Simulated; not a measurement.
# The gap of Ta3N5 (Cmcm): a ladder of methods and an error budget

The study climbs from cheap functionals to G0W0 on Ta3N5 (Cmcm) and then asks what each convergence step is worth.

Main program and level: unnamed code; density functionals, hybrids, G0W0, plane waves, PAW.

### 1. The starting structure

It takes space group Cmcm (No. 63, orthorhombic). Conventional cell: a = 3.886 Å, b = 10.212 Å, c = 10.262 Å, α = 90.00°, β = 90.00°, γ = 90.00°. Ta has 6 N at 2.04 to 2.14 Å nearest. Nearest to Ta lie 6 N at 1.96 to 2.24 Å. Nearest to N lie 4 Ta at 2.06 to 2.22 Å. Nearest to N lie 3 Ta at 1.96 to 2.04 Å. Nearest to N lie 4 Ta at 2.03 to 2.24 Å. Farther neighbours and most contacts between anions are not listed.

As a file:

```cif
data_structure
_symmetry_space_group_name_H-M 'Cmcm'
_symmetry_Int_Tables_number 63
_cell_length_a 3.8862
_cell_length_b 10.2118
_cell_length_c 10.2624
_cell_angle_alpha 90.000
_cell_angle_beta 90.000
_cell_angle_gamma 90.000
_cell_volume 407.26
loop_
_atom_site_label
_atom_site_type_symbol
_atom_site_symmetry_multiplicity
_atom_site_Wyckoff_symbol
_atom_site_fract_x
_atom_site_fract_y
_atom_site_fract_z
_atom_site_occupancy
Ta1 Ta 4 c 0.00000 0.19710 0.75000 1
Ta2 Ta 8 f 0.00000 0.13455 0.05906 1
N1 N 4 c 0.50000 0.26322 0.75000 1
N2 N 8 f 0.00000 0.04701 0.61949 1
N3 N 8 f 0.00000 0.30862 0.57378 1
```

The cell and positions come from the Crystallography Open Database and are kept as given unless a step says otherwise. Spin-orbit coupling is left out unless a step names it. The default PAW set here is soft_2. Its files were made with PBE.

### 2. r2SCAN bands

The cheap functional maps the bands first; the places of the edges decide which points the dearer methods must see.

This step: DFT, r2SCAN, plane waves, PAW.

input.yaml reads:

```yaml
crystal:
  lattice:
    - [1.9431, -5.1059, 0.0]
    - [1.9431, 5.1059, 0.0]
    - [0.0, 0.0, 10.2624]
  atoms:
    - { symbol: Ta, position: [0.8029, 0.1971, 0.25] }
    - { symbol: Ta, position: [0.1971, 0.8029, 0.75] }
    - { symbol: Ta, position: [0.86545, 0.13455, 0.55906] }
    - { symbol: Ta, position: [0.13455, 0.86545, 0.05906] }
    - { symbol: Ta, position: [0.13455, 0.86545, 0.44094] }
    - { symbol: Ta, position: [0.86545, 0.13455, 0.94094] }
    - { symbol: "N", position: [0.23678, 0.76322, 0.25] }
    - { symbol: "N", position: [0.76322, 0.23678, 0.75] }
    - { symbol: "N", position: [0.95299, 0.04701, 0.11949] }
    - { symbol: "N", position: [0.04701, 0.95299, 0.61949] }
    - { symbol: "N", position: [0.04701, 0.95299, 0.88051] }
    - { symbol: "N", position: [0.95299, 0.04701, 0.38051] }
    - { symbol: "N", position: [0.69138, 0.30862, 0.07378] }
    - { symbol: "N", position: [0.30862, 0.69138, 0.57378] }
    - { symbol: "N", position: [0.30862, 0.69138, 0.92622] }
    - { symbol: "N", position: [0.69138, 0.30862, 0.42622] }
kpoints:
  mp_grid: { grid: [6, 6, 2] }
  band_path:
    path:
      - [[0.0, 0.0, 0.0], [-0.5, 0.5, 0.0], [-0.28620643, 0.71379357, 0.0]]
      - [[0.28620643, 0.28620643, 0.0], [0.0, 0.0, 0.0], [0.0, 0.0, 0.5], [0.28620643, 0.28620643, 0.5]]
      - [[-0.28620643, 0.71379357, 0.5], [-0.5, 0.5, 0.5], [-0.5, 0.5, 0.0]]
      - [[0.0, 0.0, 0.0], [0.0, 0.5, 0.0], [0.0, 0.5, 0.5], [0.0, 0.0, 0.5], [-0.5, 0.5, 0.5]]
    npoints: 10
hamiltonian:
  xc: r2scan
scf:
  occupations: { method: fermi_dirac, width: 0.02 }
  n_extra_bands: 9
output:
  eigenvalues: true
  write_density: true
  write_potential: true
  elf: true
  volumetric_format: npy
```

Run with:

```
$ dft run input.yaml --threads 3 --pin off --max-ram 92160MiB --backend cuda --events-out ev --progress --plain --runs-dir out --devices 1 --max-vram 13GiB
```

Numbers of over 12 decimals in the logs are rounded to 6 here.

Output:

```text
scf.n_extra_bands = 9 over 64 filled bands (N_el = 128.0): the run solves 73 bands
GPUs: using 1 of 1 available (devices: 1).
Engine: dft, x86_64-unknown-linux-gnu
Pseudopotentials: kind: paw
Pseudopotential: Ta, paw, valence charge 13, recommended cutoff 500 eV (meta_gga), Ta.paw
Pseudopotential: N, paw, valence charge 5, recommended cutoff 500 eV (meta_gga), N.paw
Functional definition: r2SCAN
  parameter k0 = 0.174
  parameter k1 = 0.065
  parameter a1 = 4.9479
  exchange = r2scan_x(k0 = k0, k1 = k1, a1 = a1)
  correlation = r2scan_c
device memory: the entry about to start is reckoned to put 5.1 GiB on a device that reports 41.8 GiB free (of which the cap on the GPU budget leaves the run 13.0 GiB)
GPU FFT provider: cuFFT
GPU libraries: cuBLAS 13.8.2, cuFFT 12.4.0, cuSOLVER 12.3.4
Crystal: 16 atoms, lattice volume = 203.632 Å³
Basis set: ecut = 500 eV, 5109 PW (Γ), exchange–correlation on 160×160×300 points (64 copies of the dense FFT grid, shifted against one another)
Bands: 73, of which v1, the nominal top of the filled ones, is band 64 counted from 1 (63 counted from 0)
Symmetry: 8 space group operations
Space group: Cmcm (ITA 63), of the structure as read, at distance tolerance 5.9e-5 Å
k-points: 26 of 72
Non-local potential: Ta, projectors of the file, l = 0: 3, l = 1: 2, l = 2: 2, l = 3: 1
Non-local potential: N, projectors of the file, l = 0: 2, l = 1: 2, l = 2: 1
PAW form: soft (Blöchl's): semilocal exchange-correlation on the pseudo side does not see the compensation charge
PAW frozen core: Ta, regenerated for the run's functional (the file was generated under x = pbe(κ = 0.804, μ = 0.219515), c = pbe(β = 0.066725))
PAW frozen core: N, regenerated for the run's functional (the file was generated under x = pbe(κ = 0.804, μ = 0.219515), c = pbe(β = 0.066725))
PAW one-centre angular grid: Ta, 590 points (default); XC on 160 Gauss nodes
PAW one-centre angular grid: N, 302 points (default); XC on 160 Gauss nodes
Initial density: superposition of atomic densities (neutral atoms: chi_scale 0, normalization atom), corrected by the library's trained network
Initial wavefunctions: pseudopotential atomic-orbital guess
GPU buffer pool allocated for 120000 grid points (all kernels)
GPU transforms: local potential and band sums: pruned to the plane-wave sphere, on 40×40×75
Functional: x = r2scan, c = r2scan; τ floored in thin density (d = 2e-4 eV/Å³)
SCF iter   1: F=—  HF=-63534.163451 eV  |F-HF|=—  |Δ(HF+E_count)|=         —  Δρ=1.29e-2  dr2=3.67e-1  dr2_τ=1.47e0  ethr=1.77e-3  ⟨swp⟩=8.1  Hψ=7937  notcnv=0  defer=1
preconditioner: auto → Resta (q_TF=auto, 2.525 Å⁻¹)  ε∞=7.1  [insulator: Δε(μ)=1.717 eV  Ē_g=9.425 eV  σ=0.020 eV  W_gap=1.00  n_scr=56 (ndim 8)  ℏωp=23.3 eV  f_vac=0.062  D(μ)=0.00/eV (n_scr^D=0)  ε∞_Penn≈7.1]
SCF iter   2: F=—  HF=-63534.386457 eV  |F-HF|=—  |Δ(HF+E_count)|=   2.23e-1  Δρ=6.82e-3  dr2=5.05e-2  dr2_τ=1.30e-2  ethr=2.87e-4  ⟨swp⟩=2.6  Hψ=3455  notcnv=0  defer=80
SCF iter   3: F=—  HF=-63534.390441 eV  |F-HF|=—  |Δ(HF+E_count)|=   3.98e-3  Δρ=2.50e-3  dr2=7.96e-3  dr2_τ=9.55e-4  ethr=3.95e-5  ⟨swp⟩=2.5  Hψ=2972  notcnv=0  defer=80
SCF iter   4: F=—  HF=-63534.391574 eV  |F-HF|=—  |Δ(HF+E_count)|=   1.13e-3  Δρ=5.36e-4  dr2=5.59e-4  dr2_τ=1.29e-4  ethr=6.22e-6  ⟨swp⟩=2.1  Hψ=2618  notcnv=0  defer=80
SCF iter   5: F=—  HF=-63534.391721 eV  |F-HF|=—  |Δ(HF+E_count)|=   1.47e-4  Δρ=1.92e-4  dr2=1.12e-4  dr2_τ=7.36e-6  ethr=4.37e-7  ⟨swp⟩=2.0  Hψ=2858  notcnv=0  defer=80
SCF iter   6: F=—  HF=-63534.391201 eV  |F-HF|=—  |Δ(HF+E_count)|=   5.21e-4  Δρ=5.85e-5  dr2=1.17e-5  dr2_τ=8.28e-7  ethr=8.76e-8  ⟨swp⟩=2.0  Hψ=2562  notcnv=0  defer=80
SCF iter   7: F=—  HF=-63534.391494 eV  |F-HF|=—  |Δ(HF+E_count)|=   2.93e-4  Δρ=1.60e-5  dr2=8.28e-7  dr2_τ=7.00e-8  ethr=9.14e-9  ⟨swp⟩=2.0  Hψ=2686  notcnv=0  defer=80
SCF iter   8: F=-63534.391494 eV  HF=-63534.391494 eV  |F-HF|=4.35e-9  |Δ(HF+E_count)|=   3.96e-7  Δρ=4.72e-6  dr2=8.32e-8  dr2_τ=1.42e-8  ethr=7.81e-11  ⟨swp⟩=10.2  Hψ=6397  notcnv=0
SCF 1 converged in 8 iterations: F = -63534.391494 eV  dr2 = 8.32e-8
[...]
device memory: the entry about to start is reckoned to put 3.5 GiB on a device that reports 33.1 GiB free (of which the cap on the GPU budget leaves the run 13.0 GiB)
NSCF: frozen V_eff on 114 k-points
SCF converged after 8 iterations
Free energy (F): -63534.391494 eV
Harris-Foulkes:  -63534.391494 eV  (|F-HF|=4.35e-9)
Internal energy: -63534.391494 eV  (E = F + TS)
E sigma→0 (E₀):  -63534.391494 eV
Fermi energy:    12.521594 eV
--- Per-component energies (eV) ---
  E_band       = -1108.268386
  E_kinetic    = 3507.168289
  E_local      = -7469.012327  (includes V_loc(G=0)·N_el)
  E_nonlocal   = 538.505575
  E_hartree    = 2647.969184
  E_xc         = -1824.647362
  E_vxc        = -2177.121426  (∫ρ·V_xc dr)
  E_paw        = -51826.103622  (= ΣΔE_a)
  E_vpaw       = -918.339872  (= ΣTr[D̂ρ^β])
  E_aug_tail   = 0.000634  (compensation charges beyond the density's cutoff)
  E_vtau       = 114.580805  (kinetic-family band-sum trace: ∫τ·v_τ [+ j·A + Jᵃ·Aᵃ] dr)
  E_ewald      = -9103.438537
  E_core_change = -4.833327  (= ΣΔE_core)
  E_smearing   = -0.000000  (= −TS)
  E_closure    = -0.000000  (closes the sum)
  Σ components = -63534.391494   (vs F -63534.391494, Δ=0.00e0)
--- Band table (eV; the first three rows and the last of 26) ---
  k-point 0: bands = [... 60 lower, 10.8794, 11.1769, 11.4183, 11.7103, 13.5383, 13.8314, 14.2204, 14.5597, ... 5 higher]
  k-point 1: bands = [... 60 lower, 10.9684, 10.9684, 11.1615, 11.1615, 13.7070, 13.7070, 14.6004, 14.6004, ... 5 higher]
  k-point 2: bands = [... 60 lower, 10.7904, 11.0233, 11.1313, 11.6085, 14.1061, 14.2551, 14.4122, 14.8203, ... 5 higher]
  k-point 25: bands = [... 60 lower, 10.5031, 10.5031, 11.1009, 11.1009, 13.6562, 13.6562, 14.7746, 14.7746, ... 5 higher]
```

Run time: 13 s. Hardware: 1 × NVIDIA H100 80GB HBM3 (shared by 6 runs) with 3 threads of AMD EPYC 7R13 (Zen 3), shared host; peak memory 1.4 GiB.

Reading the cycles: dr2 is the Hartree energy of the density residual (eV), the measure of convergence; HF is the Harris–Foulkes estimate of the energy, which meets the free energy F at convergence.

This step gave:

```yaml
filled_bands: 64
gap: 1.545 eV
valence_top_at: k = (0.143, 0.143, 0.000)
conduction_bottom_at: Y
least_direct_gap: 1.805 eV
```

The gap is indirect, with the least direct gap 0.26 eV higher.

Electronic bands along the path, in eV, zero at the top of the highest nominally filled band:

```tsv
point	band 61	band 62	band 63	band 64	band 65	band 66	band 67	band 68
Γ	-0.88	-0.59	-0.34	-0.05	1.77	2.07	2.46	2.80
halfway	-1.11	-0.75	-0.60	-0.16	1.65	2.37	2.67	2.69
Y	-1.03	-0.99	-0.85	-0.36	1.55	2.18	2.67	3.29
halfway	-0.88	-0.83	-0.82	-0.67	2.67	2.85	2.88	3.01
C0	-1.51	-1.17	-0.90	-0.52	2.16	2.64	2.70	3.10
jump to Σ0	-1.51	-1.17	-0.90	-0.52	2.16	2.64	2.70	3.10
halfway	-1.00	-0.73	-0.68	0.00	2.11	2.82	2.89	3.30
Γ	-0.88	-0.59	-0.34	-0.05	1.77	2.07	2.46	2.80
halfway	-0.77	-0.65	-0.43	-0.38	1.83	2.04	2.58	2.84
Z	-0.79	-0.79	-0.60	-0.60	1.94	1.94	2.84	2.84
halfway	-0.92	-0.92	-0.48	-0.48	2.63	2.63	3.23	3.23
A0	-1.22	-1.22	-1.04	-1.04	2.68	2.68	3.06	3.06
jump to E0	-1.22	-1.22	-1.04	-1.04	2.68	2.68	3.06	3.06
halfway	-1.00	-1.00	-0.67	-0.67	2.86	2.86	2.95	2.95
T	-1.26	-1.26	-0.66	-0.66	1.89	1.89	3.01	3.01
halfway	-1.24	-1.13	-0.76	-0.48	1.66	2.10	2.79	3.22
Y	-1.03	-0.99	-0.85	-0.36	1.55	2.18	2.67	3.29
jump to Γ	-0.88	-0.59	-0.34	-0.05	1.77	2.07	2.46	2.80
halfway	-0.97	-0.80	-0.66	-0.14	2.28	2.88	3.03	3.22
S	-1.13	-1.09	-0.61	-0.44	2.08	2.13	2.97	3.29
halfway	-0.98	-0.92	-0.62	-0.47	2.19	2.21	3.00	3.11
R	-0.81	-0.81	-0.57	-0.57	2.29	2.29	3.01	3.01
halfway	-0.99	-0.99	-0.47	-0.47	2.73	2.73	3.02	3.02
Z	-0.79	-0.79	-0.60	-0.60	1.94	1.94	2.84	2.84
halfway	-0.88	-0.88	-0.75	-0.75	1.97	1.97	3.04	3.04
T	-1.26	-1.26	-0.66	-0.66	1.89	1.89	3.01	3.01
```

Valence density in the bc plane of the conventional cell at fractional x = 0.000, with atoms of Ta and N within 0.2 Å of it. It is the smooth field of the valence electrons, not physical close to the nuclei.

Ten even steps from '0' (0.0 e/Å³) to '9' (4.4 e/Å³), each cell a mean:
```
11222112453100000000001599831
35420013785100000000001698942
68731012563100000000000378523
46521111111000000000001111101
12224774100000000000134310000
00028998200000000000268520000
00127997100000000000257510000
23322442100000000000012210001
68631011331000000000000133212
67620013774100000000000499732
23211013774100000000001698941
01244211332000000001111489620
11699820000000000014531112211
22799930000000000037852001354
42478510000000000025641001588
31011111000000000001211111466
00000234200000000000026763121
00001377410000000000059895100
00001366310000000000049994100
10000122100000000000114532233
41133210000000000012321001577
42599720000000000026751001477
12798930000000000036751001233
01488621110000000012321134311
```
Columns run along b (10.2 Å), rows up along c (10.3 Å), edges of the conventional cell, whose origin can differ from the input's. Atoms in or near the plane, at fractional coordinates: Ta at (0.20, 0.75), Ta at (0.80, 0.25), Ta at (0.13, 0.06), Ta at (0.87, 0.56), Ta at (0.87, 0.94), Ta at (0.13, 0.44), N at (0.76, 0.75), N at (0.24, 0.25), N at (0.05, 0.62), N at (0.95, 0.12), N at (0.95, 0.38), N at (0.05, 0.88), N at (0.31, 0.57), N at (0.69, 0.07) and more.

ELF in the bc plane of the conventional cell at fractional x = 0.000, with atoms of Ta and N within 0.2 Å of it. It is the smooth field of the valence electrons, not physical close to the nuclei.

Ten even steps from '_' (0.00) to '@' (0.82), each cell a mean:
```
++**++====--==%%%%%%@@%%++..______::++****==--####++##==::
@@%%%%##--::##@@==--%%@@**..__________......--%%++::**++++
##::**@@++::++@@%%##@@%%++..____________....::++%%%%##++%%
@@##%%%%------++##%%%%**--____________--++##**====--::==@@
%%@@##++**##%%**------::..__________::**@@@@@@@@##--..::**
::::::==##--==%%++..______________..==%%@@**--##@@**::__..
==++====##++**%%==....______________==##@@##++%%@@**....::
@@@@@@**==****++==++**==..__________..++%%@@@@##++::..--%%
%%==##%%==::--##%%@@@@##==____________..--====--++**====@@
%%==##@@++::**@@**==%%@@++..________________::####**##++##
%%%%%%++::::**@@++==%%@@**..________::----..--%%++::**++==
----==****++--##@@@@@@##==..____..--##%%%%**--**%%####--::
==::****++%%++--++##**--..______--##@@%%%%@@**----====++**
##==##==--%%**........__________==%%@@++::##%%==::++%%%%%%
@@**++%%%%##--....______________--##@@%%##@@##----%%%%--==
@@**::--====++##**==..__________..++##%%%%**==----**@@####
##==..::++%%@@@@@@%%==..__________..----::==##%%##++**%%%%
..__..==%%@@++==%%@@**::________________::##**::****::::::
--....--%%@@****@@@@**::____________....::####++##**--++==
@@**....--**%%@@%%**--____________--++**====****++==%%@@@@
@@**--++**==--====::____________::**%%@@@@%%++::::##%%++**
@@++**##**%%==..________________--%%@@**==%%%%==--##%%++**
**==##==::%%**..::--::..________--%%@@**==%%%%--::==##%%%%
--::**####%%====%%%%##++::______::**@@@@@@%%++--****++----
```
Columns run along b (10.2 Å), rows up along c (10.3 Å), edges of the conventional cell, whose origin can differ from the input's. Atoms in or near the plane, at fractional coordinates: Ta at (0.20, 0.75), Ta at (0.80, 0.25), Ta at (0.13, 0.06), Ta at (0.87, 0.56), Ta at (0.87, 0.94), Ta at (0.13, 0.44), N at (0.76, 0.75), N at (0.24, 0.25), N at (0.05, 0.62), N at (0.95, 0.12), N at (0.95, 0.38), N at (0.05, 0.88), N at (0.31, 0.57), N at (0.69, 0.07) and more.

### 3. LDA

Another semilocal functional, at almost no cost, to see the spread among them.

This step: DFT, LDA, plane waves, PAW.

Changes to input.yaml since step 2:

```diff
@@ -26,11 +26,17 @@
     path:
-      - [[0.0, 0.0, 0.0], [-0.5, 0.5, 0.0], [-0.28620643, 0.71379357, 0.0]]
-      - [[0.28620643, 0.28620643, 0.0], [0.0, 0.0, 0.0], [0.0, 0.0, 0.5], [0.28620643, 0.28620643, 0.5]]
-      - [[-0.28620643, 0.71379357, 0.5], [-0.5, 0.5, 0.5], [-0.5, 0.5, 0.0]]
-      - [[0.0, 0.0, 0.0], [0.0, 0.5, 0.0], [0.0, 0.5, 0.5], [0.0, 0.0, 0.5], [-0.5, 0.5, 0.5]]
-    npoints: 10
+      - [0.0, 0.0, 0.0]
+      - [-0.5, 0.5, 0.0]
+      - [-0.28620643, 0.71379357, 0.0]
+      - [0.28620643, 0.28620643, 0.0]
+      - [0.0, 0.0, 0.5]
+      - [0.28620643, 0.28620643, 0.5]
+      - [-0.28620643, 0.71379357, 0.5]
+      - [-0.5, 0.5, 0.5]
+      - [0.143103215, 0.143103215, 0.0]
+      - [-0.25, 0.25, 0.0]
+    npoints: 1
 hamiltonian:
-  xc: r2scan
+  xc: lda
 scf:
-  occupations: { method: fermi_dirac, width: 0.02 }
+  occupations: { method: fixed }
   n_extra_bands: 9
@@ -38,5 +44 @@
   eigenvalues: true
-  write_density: true
-  write_potential: true
-  elf: true
-  volumetric_format: npy
```

Output:

```text
[...]
GPUs: using 1 of 1 available (devices: 1).
[...]
GPU FFT provider: cuFFT
GPU libraries: cuBLAS 13.8.2, cuFFT 12.4.0, cuSOLVER 12.3.4
Crystal: 16 atoms, lattice volume = 203.632 Å³
Basis set: ecut = 420 eV, 3985 PW (Γ)
Bands: 73, of which v1, the nominal top of the filled ones, is band 64 counted from 1 (63 counted from 0)
Symmetry: 8 space group operations
[...]
k-points: 26 of 72
[...]
--- Band table (eV; the first three rows and the last of 26) ---
  k-point 0: bands = [... 60 lower, 10.7773, 11.0958, 11.3161, 11.5795, 12.9721, 13.2894, 13.6745, 13.9782, ... 5 higher]
  k-point 1: bands = [... 60 lower, 10.8898, 10.8898, 11.0523, 11.0523, 13.1615, 13.1615, 14.0517, 14.0517, ... 5 higher]
  k-point 2: bands = [... 60 lower, 10.7019, 10.9157, 10.9995, 11.4827, 13.5549, 13.7040, 13.8714, 14.2504, ... 5 higher]
  k-point 25: bands = [... 60 lower, 10.4123, 10.4123, 11.0147, 11.0147, 13.1072, 13.1072, 14.2469, 14.2469, ... 5 higher]
[key lines of the parts left out:]
SCF converged after 10 iterations
Free energy (F): -61852.858523 eV
Fermi energy:    11.591195 eV
```

Run time: 4.2 s. Hardware: 1 × NVIDIA H100 80GB HBM3 (shared by 6 runs) with 3 threads; peak memory 0.92 GiB.

This step gave:

```yaml
gap: 1.087 eV
valence_top_at: k = (0.143, 0.143, 0.000)
conduction_bottom_at: Y
least_direct_gap: 1.364 eV
```

The gap stands −0.46 eV against r2SCAN.

### 4. r2SCAN+SOC

Spin-orbit coupling can split or shift the edges; a non-collinear run measures by how much.

This step: DFT, r2SCAN with spin-orbit coupling, plane waves, PAW.

Changes to input.yaml since step 3:

```diff
@@ -38,6 +38,9 @@
 hamiltonian:
-  xc: lda
+  xc: r2scan
 scf:
   occupations: { method: fixed }
-  n_extra_bands: 9
+  n_extra_bands: 18
+magnetization:
+  noncollinear: true
+  spin_orbit: true
 output:
```

Output:

```text
[...]
GPUs: using 1 of 1 available (devices: 1).
[...]
non-collinear run that drives no moment, with spin-orbit: no starting moment large enough to seed its density (crystal.atoms[].spin), no starting occupations that ask for one, no magnetisation constraint and no magnetic field, so the semilocal B_xc is pinned to zero
[...]
GPU FFT provider: cuFFT
[...]
k-point 0: bands = [... 124 lower, 11.3775, 11.3775, 11.7282, 11.7282, 13.5405, 13.5405, 13.8203, 13.8203, ... 14 higher]
  k-point 1: bands = [... 124 lower, 11.1814, 11.1814, 11.1814, 11.1814, 13.7020, 13.7020, 13.7020, 13.7020, ... 14 higher]
  k-point 2: bands = [... 124 lower, 11.1350, 11.1350, 11.6106, 11.6106, 14.0935, 14.0935, 14.2376, 14.2376, ... 14 higher]
  k-point 25: bands = [... 124 lower, 11.0995, 11.0995, 11.0995, 11.0995, 13.6580, 13.6580, 13.6580, 13.6580, ... 14 higher]
[key lines of the parts left out:]
SCF converged after 11 iterations
Magnetization: |M| = 0.0000 μB,  M = (+0.0000, +0.0000, +0.0000) μB
Free energy (F): -63390.727512 eV
Fermi energy:    11.728192 eV
```

Elapsed: 24 s, on 1 × NVIDIA H100 80GB HBM3 (shared by 6 runs) with 3 threads; peak memory 1.6 GiB.

This step gave:

```
gap                  : 1.558 eV
valence top at       : k = (0.143, 0.143, 0.000)
conduction bottom at : Y
least direct gap     : 1.799 eV
```

The gap stands +0.01 eV against r2SCAN.

[end of part 1 of 3]

[Paths, hosts, dates, memory and timing lines, banners, echoed tables and standing remarks are left out of the program output.]

[Logs are printed without paths, hosts, clocks, repeated set-up lines and the standing remarks that a program may print on its own settings, such as how far it seeks lower states.]

[Runs of the session that timed out or met a known fault of the program may be left out.]

[Cells called generated may have been cut or substituted from an entry of the Crystallography Open Database or the Materials Project.]

[Hosts, paths, dates, database ids (printed as entryN), source tags and the programs' standing remarks are cut or masked in the printed files.]
